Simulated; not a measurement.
# Ru (P6_3/mmc, 2 atoms in the cell): mode 4 E2g against volume, fitted and tested on a withheld row

System: Ru (P6_3/mmc, 2 atoms in the cell), 2 Ru in the cell. From the study “Phonons of Ru (P6_3/mmc, 2 atoms in the cell) against volume”.

Method: DFT PBEsol, scalar-relativistic, plane waves, PAW; PAW set soft_1. Settings shared by all rows: cutoff 420 eV. These are harmonic frequencies at zero temperature: anharmonic shifts, linewidths and thermal expansion are left out. The PAW files were made for PBE; the program adapts parts of them to the functional of the run, but their partial waves stay those of PBE, an approximation that was not tested in this session. Only the zone centre was solved, so an instability at another wavevector cannot show here.

Each mode is tracked from rest by its pattern, and modes that stay within 0.3 cm⁻¹ of each other stand once; shape and atoms are relaxed in each cell where symmetry leaves them free; all runs use 18×18×12 k points and Methfessel-Paxton smearing of 0.2 eV.

Results; the value marked ? is withheld:

```csv
volume (Å³/atom),mode 4 E2g (cm⁻¹)
11.987,240.49
12.254,233.46
12.52,226.67
12.787,220.09
13.053,213.71
13.186,210.59
13.319,207.52
13.586,201.53
13.852,195.72
14.119,?
```

Choose a law, fit it, and give the withheld mode 4 E2g (volume = 14.119 Å³/atom).

**Law.** A mode obeys ln ω = const − γ ln V where its Grüneisen parameter γ is constant; over this range γ drifts, so a cubic in u = ln(V/13.186) is fitted. In symbols, ln ω = c0 + c1 u + c2 u² + c3 u³, with mode 4 E2g in cm⁻¹.

**Fit.** Least squares on 9 rows gives c0 = 5.3499, c1 = -1.4536, c2 = -0.64678 and c3 = -0.098361.

```
volume (Å³/atom)    ln ω  computed      fit  computed − fit
          11.987  5.4827    240.49  240.491          -0.001
          12.254  5.4530    233.46  233.461          -0.001
           12.52  5.4235    226.67  226.674          -0.004
          12.787  5.3940    220.09  220.072           0.018
          13.053  5.3646    213.71  213.699           0.011
          13.186  5.3499    210.59  210.587           0.003
          13.319  5.3352    207.52  207.524          -0.004
          13.586  5.3059    201.53  201.518           0.012
          13.852  5.2767    195.72  195.722          -0.002
```

At u = 0 the slope gives γ = −c1 = 1.45, and γ changes by −2 c2 = 1.29 per unit of ln V.

**Prediction.** At volume = 14.119 Å³/atom, the fit gives ln ω = 5.2475, so the law predicts 190.085 cm⁻¹. The computed value is 190.12 cm⁻¹, 0.035 above the prediction (under 0.1 % of it). The row lies beyond the fitted rows, so this is an extrapolation.

Measured cost of this study's runs, whether or not they are used above (PBEsol, Ru, 2 atoms, cutoff 420 eV), all on 4 threads of Arm Neoverse V1, shared host:

| run | k-mesh | runs | wall time |
| --- | --- | --- | --- |
| cell relaxation | 18×18×10 | 1 | 8.9 s |
| cell relaxation | 18×18×12 | 10 | 6.9 to 9 s each |
| DFPT phonons | 18×18×12 | 10 | 27 to 31 s each |

[Logs are printed without paths, hosts, clocks, repeated set-up lines and the standing remarks that a program may print on its own settings, such as how far it seeks lower states.]

[Hosts, paths, dates, database ids (printed as entryN), source tags and the programs' standing remarks are cut or masked in the printed files.]
